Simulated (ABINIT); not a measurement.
Cl (Cmce), treated twice.

It takes space group Cmce (No. 64, orthorhombic). Conventional cell: a = 6.290 Å, b = 4.500 Å, c = 8.210 Å, α = 90.00°, β = 90.00°, γ = 90.00°. Nearest to Cl lie 1 Cl at 2.02 Å.

```xyz
4
Lattice="3.1450 -2.2500 0.0000 3.1450 2.2500 0.0000 0.0000 0.0000 8.2100" Properties=species:S:1:pos:R:3 pbc="T T T"
Cl    3.1450   -1.6650    0.8210
Cl    3.1450   -0.5850    4.9260
Cl    3.1450    1.6650    7.3890
Cl    3.1450    0.5850    3.2840
```

The cell and positions come from the Crystallography Open Database and are kept as given unless a step says otherwise.

The first (ABINIT, G0W0 on PBE, norm-conserving files, 4×4×2 mesh, 101 bands, screening to 108.8 eV, Godby-Needs plasmon pole) moved the gap on the mesh from 2.47 eV to 5.64 eV.

**Question.** What gap does the second give (ABINIT, self-consistent COHSEX on PBE, norm-conserving files, 4×4×2 mesh, 101 bands, screening to 108.8 eV, static, carried to self-consistency)?

7.97 eV, that is +2.33 eV from the first. The static self-energy lacks the factor Z, and iterating it weakens the screening, so it overshoots.

The 4×4×2 mesh is coarse for this cell, which bears on the long-range parts of exchange and screening.

In the updated screening the q = 0 part is built from Kohn-Sham bands under a rigid shift, the other q from the quasiparticle levels.

Wall times in the study that this comes from, which may hold more runs than are used here (ABINIT, PBE, Cl, 4 atoms, cutoff 25 Ha), all on 8 MPI ranks of Intel Xeon Platinum 8488C (Sapphire Rapids), shared host:

| run | k-mesh | bands | screening cutoff | frequencies | runs | wall time |
| --- | --- | --- | --- | --- | --- | --- |
| SCF | 6×6×4 | – | – | – | 1 | 16 s |
| states at fixed density | 4×4×2 | 111 | – | – | 1 | 31 s |
| screening | 4×4×2 | 101 | 4 Ha | plasmon pole | 1 | 41 s |
| G0W0 self-energy | 4×4×2 | 101 | 4 Ha | plasmon pole | 1 | 7.8 s |
| self-consistent COHSEX self-energy, one cycle | 4×4×2 | 101 | 4 Ha | – | 5 | 53 s each |
| screening, one cycle | 4×4×2 | 101 | 4 Ha | – | 8 | 12 to 28 s each |

Each time is that of one step. Some steps read the files of earlier runs, which need not all be listed here.

[Paths, hosts, dates, memory and timing lines, banners, echoed tables and standing remarks are left out of the program output.]

[Logs are printed without paths, hosts, clocks, repeated set-up lines and the standing remarks that a program may print on its own settings, such as how far it seeks lower states.]

[Runs of the session that timed out or met a known fault of the program may be left out.]

[Hosts, paths, dates, database ids (printed as entryN), source tags and the programs' standing remarks are cut or masked in the printed files.]

[G0W0 gaps are taken among the corrected bands and points alone; a level outside them can change the order at an edge.]

[Where the unnamed code stands beside ABINIT at settings called matched, ABINIT's density can come from a denser mesh and the files from another edition; pairs whose starting gaps differed by over 0.03 eV were left out, so agreement reads better than it is.]
